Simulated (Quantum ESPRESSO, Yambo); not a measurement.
# Excitons of CuI (Marshite) on ever denser meshes, part 2 of 3

How far does the k mesh set the exciton binding of CuI (Marshite)?

Quantum ESPRESSO 7.5 and Yambo 5.3.0; PBE and many-body steps on it, plane waves. Known limits of the many-body steps: not at the basis limit; d shell near the gap, gap tends to lie low; no spin-orbit coupling in some runs; bindings not settled in the k mesh.

So far. Step 4 (Screening and self-energy, 4×4×4 mesh, 104 bands …): The gap on the mesh goes from 1.10 eV to 1.65 eV, a correction of +0.55 eV. Step 5 (Empty states on the mesh, 4×4×4 mesh, 62 bands): On this mesh the gap is 0.942 eV.

The database entry behind the starting cell differs from later determinations by our own check (about 0.15 % long (mineral sample)), so it need not match the best structure at ambient conditions.

In doubt: a PseudoDojo file used here is known to give poor structures and forces, which bears on pressures, cells, forces and phonons.

## Step 7: Excitons

Light makes an electron and a hole together. The Bethe-Salpeter equation adds their screened attraction and their exchange, in a window of bands around the gap.

This step: Bethe-Salpeter equation on PBE with a scissors shift with spin-orbit coupling, plane waves, norm-conserving pseudopotentials.

The input, bse3.in:

```
optics
bss
bse
em1s
dipoles
rim_cut
RandQpts= 1000000
RandGvec= 1 RL
Chimod= "HARTREE"
BSKmod= "SEX"
BSEmod= "resonant"
BSSmod= "d"
BSENGexx= 20 Ry
BSENGBlk= 4 Ry
% BSEQptR
 1 | 1 |
%
% BSEBands
 31 | 38 |
%
% BEnRange
 0 | 4 | eV
%
% BDmRange
 0.1 | 0.1 | eV
%
BEnSteps= 81
% BLongDir
 1 | 0 | 0 |
%
% BndsRnXs
 19 | 62 |
%
NGsBlkXs= 4 Ry
% LongDrXs
 1 | 1 | 1 |
%
% KfnQP_E
 0.55 | 1.0 | 1.0 |
%
WRbsWF
FFTGvecs= 38 Ry
```

On the command line:

```bash
> OMP_NUM_THREADS=2 mpirun -n 4 yambo -F bse3.in -J bse3 -C bse3 > bse3.log
```

Output:

```text
 Yambo, version 5.3.0

 [02] CORE Variables Setup
 =========================

  [... cell, symmetries and grids as in the set-up ...]

  [02.05] Energies & Occupations
  ==============================

  [X] === General ===
  [X] Electronic Temperature                        :  0.000000  0.000000 [eV K]
  [X] Bosonic    Temperature                        :  0.000000  0.000000 [eV K]
  [X] Finite Temperature mode                       : no
  [X] El. density                                   :  0.64610E+24 [cm-3]
  [X] Fermi Level                                   :  8.702965 [eV]

  [X] === Gaps and Widths ===
  [X] Conduction Band Min                           :  0.942455 [eV]
  [X] Valence Band Max                              :  0.000000 [eV]
  [X] Filled Bands                                  :   36
  [X] Empty Bands                                   :   37   62
  [X] Direct Gap                                    :  0.942455 [eV]
  [X] Direct Gap localized at k                     :  1
  [X] Indirect Gap                                  :  0.942455 [eV]
  [X] Indirect Gap between kpts                     :  1  1
  [X] Last valence band width                       :  1.545122 [eV]
  [X] 1st conduction band width                     :  3.109836 [eV]

 [03] Transferred momenta grid and indexing
 ==========================================

 [BZ sampling] Q-grid is User defined and/or read from the database

 IBZ Q-points                                      :   8
 BZ  Q-points                                      :   64

 K/Q-points units:
 rlu = crystal or reduced units; cc = cartesian coordinates; iku = interal k-units

 Q [1]          [rlu]:  0.000000  0.000000  0.000000
 Q [2]          [rlu]:  0.42768E-17  0.42768E-17  0.25000
 Q [3]          [rlu]: -0.85536E-17 -0.85536E-17 -0.50000
 Q [4]          [rlu]: -0.36222E-17  0.25000      0.25000
 Q [5]          [rlu]:  0.32032E-16  0.25000      0.50000
 Q [6]          [rlu]: -0.85536E-17  0.25000     -0.25000
 Q [7]          [rlu]:  0.72444E-17 -0.50000     -0.50000
 Q [8]          [rlu]:  0.250000 -0.500000 -0.250000

  [03.01] X + BSE indexes
  =======================

   [03.01.01] Sigma indexes
   ========================

 [04] Coloumb potential Random Integration (RIM)
 ===============================================

  [04.01] RIM initialization
  ==========================

  * Diagonal components only detected *

  8 x (sBL volume)        :  0.082461 [a.u.]
  sBZ random points       :  1000000
  Points outside the sBZ  :   7996195
  RL volume               :  0.659691 [a.u.]
  Integrated volume       :  0.660005 [a.u.]

  [04.02] RIM integrals
  =====================

  Gamma point sphere radius             :  0.078953 [a.u.]
  Points outside the sphere             :   799659
  [Int_sBZ(q=0) 1/q^2]*(Vol_sBZ)^(-1/3) =:  7.764404
                                 should be <:  7.795600

  Summary of Coulomb integrals for non-metallic bands |Q|[au] RIM/Bare

  Q [1] 0.100000E-4 0.995998 * Q [2] 0.237462 1.065485
  Q [4] 0.274197 1.063764 * Q [6] 0.387774 1.026090
  Q [5] 0.454705 1.019492 * Q [3] 0.474924 1.016875
  Q [7] 0.548395 1.013693 * Q [8] 0.613124 1.010607

 [05] External/Internal QP corrections
 =====================================

 [QP_apply] Action to be applied: USER defined scissor

  [05.01]  QP corrections report
  ==============================

  [K+QP] === General ===
  [K+QP] Electronic Temperature                     :  0.000000  0.000000 [eV K]
  [K+QP] Bosonic    Temperature                     :  0.000000  0.000000 [eV K]
  [K+QP] Finite Temperature mode                    : no
  [K+QP] El. density                                :  0.64610E+24 [cm-3]
  [K+QP] Fermi Level                                :  0.000000 [eV]

  [K+QP] === Gaps and Widths ===
  [K+QP] Conduction Band Min                        :  1.492455 [eV]
  [K+QP] Valence Band Max                           :  0.000000 [eV]
  [K+QP] Filled Bands                               :   36
[...]
[K+QP] Last valence band width                    :  1.545122 [eV]
  [K+QP] 1st conduction band width                  :  3.109836 [eV]

  [coarse-grid] Minimum Bare Gap        [ev]:  0.942455
  [coarse-grid] Minimum Gap Correction  [ev]:  0.550000

  Eqp @ K [1]
  -111.6281 -111.6281  -70.8057  -70.8057  -68.2216  -68.2216  -68.2216  -68.2216
  -46.91414 -46.91414 -46.91414 -46.91414 -45.20346 -45.20346 -45.20081 -45.20081
  -45.20081 -45.20081 -14.19721 -14.19721  -4.25633  -4.25633  -3.66515  -3.66515
  -3.665149 -3.665149 -2.000239 -2.000239 -2.000239 -2.000239 -0.420772 -0.420772
  -0.763254E-7 -0.664638E-7 -0.557625E-7   0.00000      1.49246      1.49246      5.20158      5.20158
    5.27855   5.27855   5.27855   5.27855   8.66701   8.66701  10.09342  10.09342
[...]
14.17412  14.17412  22.99165  22.99170  22.99171  22.99186
  Eqp @ K [2]
[...]
17.35719  17.35720  17.56317  17.56414  17.59046  17.59051
  Eqp @ K [3]
[...]
18.02217  18.02217  19.92000  19.92002  19.99043  19.99049
  Eqp @ K [4]
[...]
16.98317  16.98317  17.21548  17.21548  18.26738  18.26740
  Eqp @ K [5]
[...]
17.12142  17.12871  17.62512  17.64372  18.77287  18.80503
  [... 2 further k-points ...]
  Eqp @ K [8]
[...]
-1.722404 -1.709412 -1.423366 -1.334706  4.602292  5.020296  5.024774  5.092983
    6.39332   6.44190   6.74640   6.79419  10.49545  10.93536  12.14769  12.18992
   12.37009  12.62465  12.87653  12.90940  15.39659  15.44284  16.74309  16.79892
   17.02380  17.03884  17.20374  17.20927  17.88828  17.90165

 [06] Dipoles
 ============

  [06.01] Setup: observables and procedures
  =========================================

  [WARNING] [x,Vnl] slows the Dipoles computation. To neglect it rename the ns.kb_pp file

  [WARNING] [r,Vnl^pseudo] included in position and velocity dipoles.

  [WARNING] In case H contains other non local terms, these are neglected

 [07] Static Dielectric Matrix
 =============================

 [WR./bse3//ndb.em1s]------------------------------------------------------------
  Brillouin Zone Q/K grids (IBZ/BZ)                :    8   64    8   64
  RL vectors                                       :  1471 [WF]
  Coulomb cutoff potential                         : none
  Electronic Temperature                           :  0.000000 [K]
  Bosonic    Temperature                           :  0.000000 [K]
  Static diel. fun.  energies                      : Perdew, Burke & Ernzerhof(X)+Perdew, Burke & Ernzerhof(C)
  wavefunctions                                    : Perdew, Burke & Ernzerhof(X)+Perdew, Burke & Ernzerhof(C)
  Global Gauge                                     : length
  X matrix size                                    :   65
  X band range                                     :   19   62
  X e/h energy range                               : -1.000000 -1.000000 [eV]
  X Time ordering                                  : T
  X Hxc Kernel                                     : HARTREE
  X Drude frequency                                :  0.000000  0.000000
  X poles                                          :  100.0000 [o/o]
  RL vectors in the sum                            :  1471
  [r,Vnl] included                                 : yes
  Field direction                                  :  0.577350E-5  0.577350E-5  0.577350E-5
  BZ energy Double Grid                            : no
  BZ energy DbGd points                            : 0
  BZ Q point size factor                           : -1.000000
  X Optical Averaged directions                    : none

 [08] Bethe Salpeter Equation driver
 ===================================

  [08.01] Bethe Salpeter Equation @q1
  ===================================

   [08.01.01] Transition pre-analysis @q1
   ======================================

   [08.01.02] Transition Groups build-up @q1
   =========================================

   [BSK] Transition groups (total):  16
   [BSK] Size (resonant):   768
   [BSK]         (total):   768
   [BSK] N. of matrices :  1

   [08.01.03] Loading Dipoles @q1
   ==============================

   [08.01.04] Independent Particles properties @q1
   ===============================================

   ==========================================================

   [BSE] Exchange components :   561
   [BSE] Correlation components :   65  283

    [08.01.05.01] Screened interaction header I/O
    =============================================

    [08.01.05.02] Main kernel loop
    ==============================

    [08.01.05.03] Wave-Function Phases
    ==================================

    [BSE] WF phases found       :  17.83854 [o/o]

   [08.01.06] BSE solver(s) @q1
   ============================

   [08.01.07] Diago Solver @q1
   ===========================

 [11] Game Over & Game summary
```

On 4 MPI ranks of Arm Neoverse V2, shared host.

Numbers from this step:

- transitions in the window: 768
- direct gap of the transition levels: 1.492 eV
- lowest state: 1.252 eV
- first strong exciton (over a fiftieth of the strongest listed): 1.260 eV
- binding of the lowest state below the direct gap: 0.2406 eV
- Coulomb term of one mesh cell: 0.2540 eV

The binding is 0.95 times the screened Coulomb term of one mesh cell (0.25 eV), so it is not shown settled.

The lowest state lies at 1.252 eV, 0.241 eV under the direct gap.

Lines within 3 meV are set at the lowest of them, and the highest group, which the list may cut short, is left out. Exciton lines, with heights relative to the strongest:

| position (eV) | lines merged | strength, relative |
| --- | --- | --- |
| 1.252 | 5 | 0.4 |
| 1.260 | 3 | 100 |
| 1.664 | 1 | 0.0 |
| 1.670 | 3 | 17 |
| 2.661 | 5 | 0.0 |
| 2.686 | 3 | 58 |

Field along x; broadening 0.1 eV; transition window only. Limits: finite bands, cutoff and mesh; d shell near the gap, gap tends to lie low; exciton not shown settled in the k mesh. The ε₂ by photon energy; read off at these points:

| photon energy (eV) | BSE | no electron-hole interaction |
| --- | --- | --- |
| 0.00 | 0.177 | 0.115 |
| 0.10 | 0.203 | 0.129 |
| 0.20 | 0.237 | 0.145 |
| 0.30 | 0.280 | 0.166 |
| 0.45 | 0.375 | 0.207 |
| 0.55 | 0.470 | 0.246 |
| 0.65 | 0.613 | 0.297 |
| 0.75 | 0.838 | 0.369 |
| 0.85 | 1.23 | 0.473 |
| 0.95 | 2.00 | 0.636 |
| 1.10 | 5.69 | 1.12 |
| 1.20 | 14.6 | 1.87 |
| 1.25 | 19.7 | 2.56 |
| 1.30 | 17.4 | 3.69 |
| 1.40 | 7.23 | 9.17 |
| 1.50 | 3.93 | 16.8 |
| 1.60 | 3.95 | 8.05 |
| 1.75 | 3.01 | 2.90 |
| 1.85 | 1.63 | 2.86 |
| 1.95 | 1.16 | 2.78 |
| 2.05 | 1.02 | 1.47 |
| 2.15 | 1.04 | 0.955 |
| 2.25 | 1.23 | 0.773 |
| 2.40 | 2.05 | 0.733 |
| 2.50 | 3.66 | 0.811 |
| 2.60 | 8.33 | 0.996 |
| 2.70 | 14.9 | 1.38 |
| 2.80 | 14.2 | 2.22 |
| 2.90 | 10.3 | 4.49 |
| 3.05 | 4.39 | 11.5 |
| 3.15 | 3.16 | 9.84 |
| 3.25 | 2.07 | 11.7 |
| 3.35 | 1.36 | 9.03 |
| 3.45 | 1.09 | 5.51 |
| 3.55 | 1.10 | 2.76 |
| 3.70 | 1.79 | 1.39 |
| 3.80 | 2.29 | 1.15 |
| 3.90 | 2.21 | 1.21 |
| 4.00 | 2.86 | 1.64 |

## Step 8: Empty states on the mesh, 6×6×6 mesh, 62 bands

This step: Quantum ESPRESSO 7.5; DFT, PBE with spin-orbit coupling, plane waves, norm-conserving pseudopotentials.

The input, pw.in:

```
&control
  calculation = 'nscf'
  prefix = 'x'
  outdir = 'o'
  pseudo_dir = 'pseudo'
/
&system
  ibrav = 0
  nat = 2
  ntyp = 2
  ecutwfc = 84.0
  nbnd = 62
  force_symmorphic = .true.
  noncolin = .true.
  lspinorb = .true.
/
&electrons
  conv_thr = 1e-9
  electron_maxstep = 80
  diago_full_acc = .true.
  diago_thr_init = 5e-6
/
ATOMIC_SPECIES
  Cu 63.546 Cu.upf
  I 126.9 I.upf
CELL_PARAMETERS angstrom
  0.0000000000 3.0315000000 3.0315000000
  3.0315000000 -0.0000000000 3.0315000000
  3.0315000000 3.0315000000 0.0000000000
ATOMIC_POSITIONS crystal
  Cu 0.2500000000 0.2500000000 0.2500000000
  I 0.0000000000 0.0000000000 0.0000000000
K_POINTS automatic
  6 6 6 0 0 0
```

On the command line:

```bash
> OMP_NUM_THREADS=1 mpirun -n 8 pw.x -nk 4 -in pw.in > pw.out
```

Output:

```text
[banner, memory and clock lines left out]
Program PWSCF v.7.5 starts

     Atomic positions and unit cell read from directory:
     o/x.save/

     Message from routine setup:
     using ibrav=0 with symmetry is DISCOURAGED, use correct ibrav instead

     bravais-lattice index     =            0
     lattice parameter (alat)  =       8.1016  a.u.
     unit-cell volume          =     376.0099 (a.u.)^3
     number of atoms/cell      =            2
     number of atomic types    =            2
     number of electrons       =        36.00
[...]
24.2413  24.2413  27.5457  27.5457  27.7116  27.7154

          k = 0.2357 0.2357-0.2357 (  4879 PWs)   bands (ev):

  -102.9251-102.9251 -62.1026 -62.1026 -59.5186 -59.5186 -59.5186 -59.5186
[...]
14.0331  14.0444  14.9431  14.9431  17.2865  17.2865  17.8417  17.8417
    17.8991  17.9080  21.9756  21.9756  23.4648  23.4648  23.5598  23.5809
    24.2762  24.2762  24.8402  24.8402  24.8898  24.9018

          k =-0.3536-0.3536 0.3536 (  4910 PWs)   bands (ev):

     [... further k-points ...]

     highest occupied, lowest unoccupied level (ev):     8.7030    9.6454

     XML data file, pseudopotentials, collected wavefunctions
```

It took 9.5 s on 8 MPI ranks; peak memory 0.64 GiB; 75 s of CPU time.

Numbers from this step:

```yaml
gap: 0.9425 eV
k_of_the_valence_top: 0, 0, 0
k_of_the_conduction_bottom: 0, 0, 0
least_direct_gap: 0.9425 eV
k_points_computed: 16
lowest_point_of_the_top_converged_band_above_the_valence_top: 16.20 eV
```

On this mesh the gap is 0.942 eV.

## Step 9: Conversion and set-up

This step: Yambo 5.3.0; conversion and set-up on PBE with spin-orbit coupling, plane waves, norm-conserving pseudopotentials.

On the command line:

```bash
> (cd o/x.save; p2y > p2y.log; mv SAVE ../..); yambo > setup.log
```

Output:

```text
 Yambo, version 5.3.0

 [02] CORE Variables Setup
 =========================

  [02.01] Unit cells
  ==================

  Cell kind             :  FCC
  Atoms in the cell     :  Cu  I
  number of Cu atoms    :  1
  number of I  atoms    :  1

  List of atomic masses
  Mass of Cu    :  63.54600
  Mass of I     :  126.9000

  List of atomic coordinates    : [cc]
  Cu1       :  2.864352  2.864352  2.864352  order 1
  I1       :  0.000000  0.000000  0.000000  order 2

  Alat factors          :  5.728705  5.728705  5.728705 [a.u.]
  Direct lattice volume :  376.0099 [a.u.]
[...]
Q [ 1]         [rlu]:  0.000000  0.000000  0.000000
 Q [ 2]         [rlu]:  0.54360E-17  0.54360E-17  0.16667
 Q [ 3]         [rlu]:  0.10872E-16  0.10872E-16  0.33333
[...]
Q [ 8]         [rlu]: -0.85536E-17  0.16667     -0.33333
 Q [ 9]         [rlu]: -0.10872E-16  0.16667     -0.16667
 Q [10]         [rlu]: -0.48296E-17  0.33333      0.33333
     [... 4 further rows ...]
 Q [15]         [rlu]:  0.166667  0.333333 -0.333333
 Q [16]         [rlu]:  0.166667 -0.500000 -0.333333

  [03.01] X indexes
  =================

   [03.01.01] Sigma indexes
   ========================

 [06] Game Over & Game summary
```

The job ended (1 MPI rank).

## Step 10: k mesh (6×6×6)

This step: Bethe-Salpeter equation on PBE with a scissors shift with spin-orbit coupling, plane waves, norm-conserving pseudopotentials.

bse5.in, as its differences from bse3.in of step 7:

```diff
@@ -18,3 +18,3 @@
 % BSEBands
- 31 | 38 |
+ 33 | 38 |
 %
```

On the command line:

```bash
> OMP_NUM_THREADS=2 mpirun -n 4 yambo -F bse5.in -J bse5 -C bse5 > bse5.log
```

Output:

```text
 Yambo, version 5.3.0

 [02] CORE Variables Setup
 =========================

  [... cell, symmetries and grids as in the set-up ...]

  [02.05] Energies & Occupations
  ==============================

  [X] === General ===
  [X] Electronic Temperature                        :  0.000000  0.000000 [eV K]
  [X] Bosonic    Temperature                        :  0.000000  0.000000 [eV K]
  [X] Finite Temperature mode                       : no
  [X] El. density                                   :  0.64610E+24 [cm-3]
  [X] Fermi Level                                   :  8.702965 [eV]

  [X] === Gaps and Widths ===
  [X] Conduction Band Min                           :  0.942455 [eV]
  [X] Valence Band Max                              :  0.000000 [eV]
  [X] Filled Bands                                  :   36
  [X] Empty Bands                                   :   37   62
  [X] Direct Gap                                    :  0.942455 [eV]
  [X] Direct Gap localized at k                     :  1
  [X] Indirect Gap                                  :  0.942455 [eV]
  [X] Indirect Gap between kpts                     :  1  1
  [X] Last valence band width                       :  1.545122 [eV]
  [X] 1st conduction band width                     :  2.699528 [eV]

 [03] Transferred momenta grid and indexing
 ==========================================

 [BZ sampling] Q-grid is User defined and/or read from the database

 IBZ Q-points                                      :  16
 BZ  Q-points                                      :  216

 K/Q-points units:
 rlu = crystal or reduced units; cc = cartesian coordinates; iku = interal k-units

 Q [ 1]         [rlu]:  0.000000  0.000000  0.000000
 Q [ 2]         [rlu]:  0.54360E-17  0.54360E-17  0.16667
[...]
Global Gauge                                     : length
  X matrix size                                    :   65
  X band range                                     :   19   62
  X e/h energy range                               : -1.000000 -1.000000 [eV]
  X Time ordering                                  : T
  X Hxc Kernel                                     : HARTREE
  X Drude frequency                                :  0.000000  0.000000
  X poles                                          :  100.0000 [o/o]
  RL vectors in the sum                            :  1471
  [r,Vnl] included                                 : yes
  Field direction                                  :  0.577350E-5  0.577350E-5  0.577350E-5
  BZ energy Double Grid                            : no
  BZ energy DbGd points                            : 0
  BZ Q point size factor                           : -1.000000
  X Optical Averaged directions                    : none

 [08] Bethe Salpeter Equation driver
 ===================================

  [08.01] Bethe Salpeter Equation @q1
  ===================================

   [08.01.01] Transition pre-analysis @q1
   ======================================

   [08.01.02] Transition Groups build-up @q1
   =========================================

   [BSK] Transition groups (total):   32
   [BSK] Size (resonant):  1728
   [BSK]         (total):  1728
   [BSK] N. of matrices :  1

   [08.01.03] Loading Dipoles @q1
   ==============================

   [08.01.04] Independent Particles properties @q1
   ===============================================

   ==========================================================

   [BSE] Exchange components :   561
   [BSE] Correlation components :   65  283

    [08.01.05.01] Screened interaction header I/O
    =============================================

    [08.01.05.02] Main kernel loop
    ==============================

    [08.01.05.03] Wave-Function Phases
    ==================================

    [BSE] WF phases found       :  30.72917 [o/o]

   [08.01.06] BSE solver(s) @q1
   ============================

   [08.01.07] Diago Solver @q1
   ===========================

 [11] Game Over & Game summary
```

Hardware: 4 MPI ranks.

This step gave:

```
transitions in the window                                      : 1728
direct gap of the transition levels                            : 1.492 eV
lowest state                                                   : 1.269 eV
first strong exciton (over a fiftieth of the strongest listed) : 1.272 eV
binding of the lowest state below the direct gap               : 0.2231 eV
Coulomb term of one mesh cell                                  : 0.2474 eV
```

The binding is 0.90 times the screened Coulomb term of one mesh cell (0.25 eV), so it is not shown settled.

The lowest state lies at 1.269 eV, 0.223 eV under the direct gap.

The window of bands is narrower than in the first exciton run, so this row is not like for like with it.

(Continued in part 3 of 3.)

[Paths, hosts, dates, memory and timing lines, banners, echoed tables and standing remarks are left out of the program output.]

[Logs are printed without paths, hosts, clocks, repeated set-up lines and the standing remarks that a program may print on its own settings, such as how far it seeks lower states.]

[Runs of the session that timed out or met a known fault of the program may be left out.]

[Hosts, paths, dates, database ids (printed as entryN), source tags and the programs' standing remarks are cut or masked in the printed files.]
